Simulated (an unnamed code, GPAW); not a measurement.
# Sr3SnP (model structure): what the settings do to the optical spectrum

Settings are changed, step by step, from a base run on Sr3SnP (model structure). The structure is a model built here, which may or may not match a known phase. It was built so: All Ca replaced by Sr and N replaced by P in the Pm-3m structure of Ca3SnN. The cell is first relaxed with the unnamed code.

Program: GPAW 26.7.0. Level of theory: DFT, PBE, plane-wave PAW (GPAW data sets), scalar-relativistic, RPA, optical limit. Results are calculated unless marked as measured.

## 1. Starting point

It takes space group Pm-3m (No. 221, cubic). Conventional cell: a = 5.507 Å, b = 5.507 Å, c = 5.507 Å, α = 90.00°, β = 90.00°, γ = 90.00°. Nearest to Sn lie 6 Sr at 2.75 Å. Sr has 2 Sn at 2.75 Å and 8 Sr at 3.89 Å and 4 P at 3.89 Å nearest. Nearest to P lie 12 Sr at 3.89 Å. All Ca replaced by Sr and N replaced by P in the Pm-3m structure of Ca3SnN. Farther neighbours are not listed.

## 2. Relaxation

The structure was built or cut out here, so it is relaxed before any spectrum is computed.

This step: DFT, PBE, plane-wave PAW, default files, scalar-relativistic, relaxation (unnamed code).

File input.yaml:

```yaml
crystal:
  lattice:
    - [5.50694878, 0.0, 0.0]
    - [0.0, 5.50694878, 0.0]
    - [0.0, 0.0, 5.50694878]
  atoms:
    - { symbol: Sn, position: [0.5, 0.5, 0.5] }
    - { symbol: Sr, position: [0.5, 0.5, 0.0] }
    - { symbol: Sr, position: [0.5, 0.0, 0.5] }
    - { symbol: Sr, position: [0.0, 0.5, 0.5] }
    - { symbol: P, position: [0.0, 0.0, 0.0] }
kpoints:
  mp_grid: { grid: [4, 4, 4] }
scf:
  occupations: { method: fermi_dirac, width: 0.05 }
hamiltonian:
  xc: pbe
output:
  forces: true
  stress: true
relax:
  f_tol: 0.02
  max_steps: 50
  cell: {}
```

Started as:

```sh
$ dft run input.yaml --threads 1 --pin off --max-ram 4096MiB --backend cpu --events-out ev --progress --plain --runs-dir out
```

Numbers of over 12 decimals in the logs are rounded to 6 here.

The log of the run:

```text
Engine: dft, aarch64-unknown-linux-gnu
Pseudopotentials: kind: paw
Pseudopotential: Sn, paw, valence charge 14, recommended cutoff 420 eV (normal), Sn.paw
Pseudopotential: Sr, paw, valence charge 10, recommended cutoff 420 eV (normal), Sr.paw
Pseudopotential: P, paw, valence charge 5, recommended cutoff 420 eV (normal), P.paw
Functional definition: PBE
  parameter kappa = 0.804
[...]
F+E_penalty+E_count = -17412.57524714 eV   max|allowed force component| = 3.708e-30 eV/Å   (the final SCF, on the basis selected at the relaxed cell)
  cell:  # Å, volume = 230.7728 Å³
    - [6.133780, 0, 0]
    - [0, 6.133780, 0.0]
    - [0, 0.0, 6.133780]
  atoms:
    - { symbol: Sn, position: [0.5, 0.5, 0.5] }
    - { symbol: Sr, position: [0.5, 0.5, 0] }
    - { symbol: Sr, position: [0.5, 0, 0.5] }
    - { symbol: Sr, position: [0, 0.5, 0.5] }
    - { symbol: P, position: [0, 0, 0] }
[key lines of the parts left out:]
SCF converged after 9 iterations
Free energy (F): -17412.575247 eV
Fermi energy:    4.210885 eV
P = ⅓ Tr σ = 0.0055 GPa (0.055 kbar)
```

The job ended after 27 s (1 thread of Arm Neoverse V2, shared host; peak memory 0.45 GiB).

Step by step:

```
step  energy less that of the first step (eV)  largest force component (eV/Å)  pressure (GPa)  volume (Å³)
   1                                   0.0000                          0.0000           12.05       167.01
   2                                  -1.3185                          0.0000            5.13       192.64
   3                                  -1.7877                          0.0000            1.32       217.27
   4                                  -1.8349                          0.0000            0.24       227.31
   5                                  -1.8366                          0.0000            0.00       229.83
  6*                                  -1.8501                          0.0000            0.09       229.83
   7                                  -1.8504                          0.0000            0.01       230.77
  8*                                  -1.8504                          0.0000            0.01       230.77
```

Relaxation steps marked * repeat the geometry before them on a plane-wave basis chosen anew for their cell, so energy and pressure can jump there.

Forces are held to the 48 operations that the run works with; a distortion that breaks them can't arise in this run.

| conventional cell, symmetrised | before | after | change |
| --- | --- | --- | --- |
| a (Å) | 5.507 | 6.134 | +11.4 % |
| b (Å) | 5.507 | 6.134 | +11.4 % |
| c (Å) | 5.507 | 6.134 | +11.4 % |
| volume (Å³/atom) | 33.40 | 46.15 | +38.2 % |

The relaxed structure:

```
Sn Sr P
1.0
     6.13378    0.00000    0.00000
     0.00000    6.13378    0.00000
     0.00000    0.00000    6.13378
Sn Sr P
1 3 1
Direct
  0.50000 0.50000 0.50000
  0.50000 0.50000 0.00000
  0.50000 0.00000 0.50000
  0.00000 0.50000 0.50000
  0.00000 0.00000 0.00000
```

The relaxation ends with a pressure of 0.01 GPa.

## 3. Ground state

First the ground state: is it a metal or has it a gap?

This step: DFT, PBE, plane-wave PAW (GPAW data sets), scalar-relativistic, ground state (GPAW 26.7.0).

File gs.py:

```python
from ase import Atoms
from ase.dft.bandgap import bandgap
from gpaw import GPAW, PW, FermiDirac

atoms = Atoms(['Sn', 'Sr', 'Sr', 'Sr', 'P'],
              cell=[[6.13377993, 0.00000000, 0.00000000],
                    [0.00000000, 6.13377993, 0.00000000],
                    [0.00000000, 0.00000000, 6.13377993]],
              scaled_positions=[[0.50000000, 0.50000000, 0.50000000],
                                [0.50000000, 0.50000000, 0.00000000],
                                [0.50000000, 0.00000000, 0.50000000],
                                [1.00000000, 0.50000000, 0.50000000],
                                [0.00000000, 1.00000000, 1.00000000]],
              pbc=[True, True, True])
atoms.calc = GPAW(mode=PW(500), xc='PBE', kpts={'size': (4, 4, 4), 'gamma': True},
                  occupations=FermiDirac(0.05), maxiter=150, txt='gs.txt')
print('energy (eV)', atoms.get_potential_energy())
print('Fermi level (eV)', atoms.calc.get_fermi_level())
print('valence electrons', atoms.calc.get_number_of_electrons())
print('gap (eV)', bandgap(atoms.calc, output=None)[0])
print('direct gap (eV)', bandgap(atoms.calc, direct=True, output=None)[0])
atoms.calc.write('gs.gpw')
```

Started as:

```sh
$ OMP_NUM_THREADS=1 python gs.py
```

The log of the run:

```text
__  _  _
 | _ |_)|_||  |
 |__||  | ||/\| - 26.7.0

Versions:
  Python: 3.12.14
  ASE:    3.29.0
  Numpy:  2.5.5
  Scipy:  1.18.1
  Libxc:  7.0.0

Input parameters:
  mode=PW(ecut=500.0),
  kpts=MonkhorstPack(size=(4, 4, 4), gamma=True),
  maxiter=150,
  occupations=Occupations(name='fermi-dirac', width=0.05, fixmagmom=False),
  xc=XC(name='PBE')

Diagonalizing LCAO Hamiltonian
Converting LCAO to pw mode
[...]
| band index |      eig [eV] | occ [0-2] |
|          0 |       -33.166 |     2.000 |
|        ... |               |           |
|         14 |       -15.118 |     2.000 |
|         15 |       -15.118 |     2.000 |
[...]
|         26 |         3.850 |     0.000 |
|         27 |         3.850 |     0.000 |

No gap
No difference between direct/indirect transitions

--- standard output ---
energy (eV) -14.426729
Fermi level (eV) 2.619478
valence electrons 49.0
gap (eV) 0.0
direct gap (eV) 0.0
[key lines of the parts left out:]
Converged in 10 steps
Free energy:     -14.442434
dipole moment: (-40.745090, -40.745090, -40.745090)  # |e|*Ang
```

Numbers from this step:

```
energy       : -14.43 eV
Fermi energy : 2.619 eV
electrons    : 49
```

There are states at the Fermi level within the smearing, so the occupations stay smeared and the carriers get a Drude term.

## 4. Bands for the response

The response needs many more empty bands than the density does.

This step: DFT, PBE, plane-wave PAW (GPAW data sets), scalar-relativistic, bands at fixed density (GPAW 26.7.0).

File nscf.py:

```python
from ase.dft.bandgap import bandgap
from gpaw import GPAW, FermiDirac

calc = GPAW('gs.gpw').fixed_density(kpts={'size': (6, 6, 6), 'gamma': True}, nbands=103, convergence={'bands': 97},
                                    occupations=FermiDirac(0.05), txt='nscf.txt')
print('gap (eV)', bandgap(calc, output=None)[0])
print('direct gap (eV)', bandgap(calc, direct=True, output=None)[0])
print('top band over the Fermi level (eV)', min(calc.get_eigenvalues(kpt=k)[96] for k in range(len(calc.get_ibz_k_points()))) - calc.get_fermi_level())
calc.write('full.gpw', mode='all')
```

Started as:

```sh
$ OMP_NUM_THREADS=1 python nscf.py
```

The log of the run:

```text
Diagonalizing LCAO Hamiltonian
Converting LCAO to pw mode
convergence criteria:
- Maximum integral of absolute [eigenst]ate change: 4e-08 eV^2 / valence electron
maximum number of iterations: 150

SCF iterations
|iter     |      energy | eigst |  dens |
|iter:   1||             | +3.66 |       |
|iter:   2||             | +2.36 |       |
|iter:   3||             | +1.43 |       |
[...]
|iter:  33||             | -7.14 |       |
|iter:  34||             | -7.37 |       |
|iter:  35||             | -7.67c|       |
SCF steps: 35
  __  _  _
 | _ |_)|_||  |
 |__||  | ||/\| - 26.7.0

Versions:
  Python: 3.12.14
  ASE:    3.29.0
  Numpy:  2.5.5
  Scipy:  1.18.1
  Libxc:  7.0.0

Input parameters:
  mode=PW(ecut=500.0),
  convergence={'bands': 97},
  gpts=array([32, 32, 32]),
  kpts=MonkhorstPack(size=(6, 6, 6), gamma=True),
  maxiter=150,
  nbands=103,
  occupations=Occupations(name='fermi-dirac', width=0.05, fixmagmom=False),
  parallel={},
  xc=XC(name='PBE')

--- standard output ---
gap (eV) 0.0
direct gap (eV) 0.0
top band over the Fermi level (eV) 20.943389
```

## 5. Dielectric function, RPA

Local fields let the induced charge screen the field inside the cell, which as a rule lowers ε, most along directions where the density is uneven.

This step: DFT, PBE, plane-wave PAW (GPAW data sets), scalar-relativistic, RPA, optical limit (GPAW 26.7.0).

File df.py:

```python
from gpaw.response.df import DielectricFunction

df = DielectricFunction('full.gpw', frequencies={'type': 'nonlinear', 'domega0': 0.03, 'omega2': 8},
                        ecut=50,
                        eta=0.05,
                        nbands=97,
                        rate=0.2,
                        txt='df.txt')
for direction in ['x']:
    df.get_dielectric_function(xc='RPA', direction=direction, filename=f'df_{direction}.csv')
```

Started as:

```sh
$ OMP_NUM_THREADS=1 python df.py
```

The log of the run:

```text
Using integrator: PointIntegrator
NonLinearFrequencyDescriptor(from 0.000 to 58.501 eV, 485 points)
Nonperiodic BCs:  [False False False]
Using integrator: PointIntegrator
NonLinearFrequencyDescriptor(from 0.000 to 58.501 eV, 485 points)
Nonperiodic BCs:  [False False False]
Using integrator: PointIntegrator

Calculating chi0 body with:
    Ground state adapter containing:
    Number of spins: 1
    Number of kpoints: 216
    Number of irreducible kpoints: 20
    Number of completely occupied states: 19
    Number of partially occupied states: 26

[...]
Integral kind: spectral function wings

Calculating drude chi0 with:
    Number of frequency points:485
    Plasma frequency decay rate: 0.2 eV

    Ground state adapter containing:
    Number of spins: 1
    Number of kpoints: 216
    Number of irreducible kpoints: 20
    Number of completely occupied states: 19
    Number of partially occupied states: 26

Symmetries of q_c:
    Direct symmetries (Uq -> q): 48
    Indirect symmetries (TUq -> q): 0
In total 48 allowed symmetries.

20 groups of equivalent kpoints. 90.740741% reduction.

Integral kind: intraband
Plasma frequency:
[[1.85+0.j 0.  +0.j 0.  +0.j]
 [0.  +0.j 1.85+0.j 0.  +0.j]
 [0.  +0.j 0.  +0.j 1.85+0.j]]
```

Numbers from this step:

```
centre of weight of the strongest loss peak in the window : 9.964 eV
```

The Im ε, E ∥ x has structure finer than the step of the table below, so its rows give means over 1 eV, whole bins alone (the curve runs from 0.619 to 20.8 eV). Peaks (eV: height): 0.7: 15.8, 0.9: 18.3, 2.1: 10.7, 2.7: 11.9.

Sum at mesh points, not converged in k. Table of Im ε, E ∥ x by photon energy; means over each step:

photon energy (eV), Im ε, E ∥ x and a bar:
```
        2        8.3 ##############################
        3        7.1 ##########################
        4        3.1 ###########
        5        2.9 ##########
        6        2.2 ########
        7        1.6 #####
        8        0.9 ###
        9        0.8 ##
       10        0.5 #
       11        0.3 #
       12        0.3 #
       13        0.2 
       14        0.3 #
       15        0.3 
       16        0.2 
       17        0.2 
       18        0.2 
       19        0.2 
       20        0.3
```

## 6. Local-field cutoff, 130 eV

Local fields come from the short-wavelength part of the response; the cutoff sets how many plane waves describe it.

df.py, as its differences from that of step 5:

```diff
@@ -3,3 +3,3 @@
 df = DielectricFunction('full.gpw', frequencies={'type': 'nonlinear', 'domega0': 0.03, 'omega2': 8},
-                        ecut=50,
+                        ecut=130,
                         eta=0.05,
```

Started as:

```sh
$ OMP_NUM_THREADS=1 python df.py
```

The log of the run:

```text
Using integrator: PointIntegrator
NonLinearFrequencyDescriptor(from 0.000 to 58.501 eV, 485 points)
Nonperiodic BCs:  [False False False]
Using integrator: PointIntegrator
NonLinearFrequencyDescriptor(from 0.000 to 58.501 eV, 485 points)
Nonperiodic BCs:  [False False False]
Using integrator: PointIntegrator

Calculating chi0 body with:
    Ground state adapter containing:
    Number of spins: 1
    Number of kpoints: 216
    Number of irreducible kpoints: 20
    Number of completely occupied states: 19
    Number of partially occupied states: 26

[...]
Integral kind: spectral function wings

Calculating drude chi0 with:
    Number of frequency points:485
    Plasma frequency decay rate: 0.2 eV

    Ground state adapter containing:
    Number of spins: 1
    Number of kpoints: 216
    Number of irreducible kpoints: 20
    Number of completely occupied states: 19
    Number of partially occupied states: 26

Symmetries of q_c:
    Direct symmetries (Uq -> q): 48
    Indirect symmetries (TUq -> q): 0
In total 48 allowed symmetries.

20 groups of equivalent kpoints. 90.740741% reduction.

Integral kind: intraband
Plasma frequency:
[[1.85+0.j 0.  +0.j 0.  +0.j]
 [0.  +0.j 1.85+0.j 0.  +0.j]
 [0.  +0.j 0.  +0.j 1.85+0.j]]
```

Read-outs, printed or worked out from the files:

```
centre of weight of the strongest loss peak in the window : 9.973 eV
```

The Im ε has structure finer than the step of the table below, so its rows give means over 1 eV, whole bins alone (the curve runs from 0.619 to 20.8 eV). Peaks (eV: height): base run 0.7: 15.8, 0.9: 18.3, 2.1: 10.7, 2.7: 11.9; local-field cutoff, 130 eV 0.7: 15.7, 0.9: 18.4, 2.1: 10.7, 2.7: 11.9.

The runs together. Table of Im ε by photon energy; means over each step:

```csv
photon energy (eV),base run,"local-field cutoff, 130 eV"
2,8.31,8.27
3,7.11,7.12
4,3.10,3.09
5,2.89,2.87
6,2.23,2.23
7,1.58,1.58
8,0.859,0.856
9,0.754,0.754
10,0.504,0.511
11,0.341,0.344
12,0.302,0.303
13,0.217,0.218
14,0.296,0.296
15,0.266,0.266
16,0.175,0.176
17,0.192,0.193
18,0.159,0.159
19,0.163,0.163
20,0.291,0.287
```

The centre of weight of the strongest loss peak hardly moves (9.964 to 9.973 eV).

## 7. Another setting tried

In this try the input is made faulty on purpose, to show what that does.

df.py, as its differences from that of step 6:

```diff
@@ -3,3 +3,3 @@
 df = DielectricFunction('full.gpw', frequencies={'type': 'nonlinear', 'domega0': 0.03, 'omega2': 8},
-                        ecut=130,
+                        ecut=50,
                         eta=0.05,
@@ -7,2 +7,3 @@
                         rate=0.2,
+                        intraband=False,
                         txt='df.txt')
```

Started as:

```sh
$ OMP_NUM_THREADS=1 python df.py
```

The log of the run:

```text
Using integrator: PointIntegrator
NonLinearFrequencyDescriptor(from 0.000 to 58.501 eV, 485 points)
Nonperiodic BCs:  [False False False]
Using integrator: PointIntegrator
NonLinearFrequencyDescriptor(from 0.000 to 58.501 eV, 485 points)
Nonperiodic BCs:  [False False False]

Calculating chi0 body with:
    Ground state adapter containing:
    Number of spins: 1
    Number of kpoints: 216
    Number of irreducible kpoints: 20
    Number of completely occupied states: 19
    Number of partially occupied states: 26

    Linear response parametrization:
    q_c: [0.0, 0.0, 0.0]
    Number of frequency points: 485
    Planewave cutoff: 50.0
    Number of bands: 97
    Number of planewaves: 179
    Broadening (eta): 0.05

Integrating chi0 body.

Symmetries of q_c:
    Direct symmetries (Uq -> q): 48
    Indirect symmetries (TUq -> q): 0
In total 48 allowed symmetries.

20 groups of equivalent kpoints. 90.740741% reduction.

Integral kind: spectral function

Calculating chi0 optical extensions with:
    Ground state adapter containing:
    Number of spins: 1
    Number of kpoints: 216
    Number of irreducible kpoints: 20
    Number of completely occupied states: 19
    Number of partially occupied states: 26

    Linear response parametrization:
    Number of frequency points: 485
    Planewave cutoff: 50.0
    Number of bands: 97
    Number of planewaves: 179
    Broadening (eta): 0.05
Integrating chi0 head and wings.

Symmetries of q_c:
    Direct symmetries (Uq -> q): 48
    Indirect symmetries (TUq -> q): 0
In total 48 allowed symmetries.

20 groups of equivalent kpoints. 90.740741% reduction.

Integral kind: spectral function wings
```

The run finished. A setting was moved off its sound value on purpose, so it serves as a test and not as the result.

The fault put into the input: the carriers' term left out of a metal.

The cure is to go back to the base run's input.

The centre of weight of the strongest loss peak goes from 9.96 to 9.89 eV.

[end of part 1 of 2]

[Machine, clock and banner lines and Python warnings are left out of the logs.]

[Logs are printed without paths, hosts, clocks, repeated set-up lines and the standing remarks that a program may print on its own settings, such as how far it seeks lower states.]

[Hosts, paths, dates, database ids (printed as entryN), source tags and the programs' standing remarks are cut or masked in the printed files.]
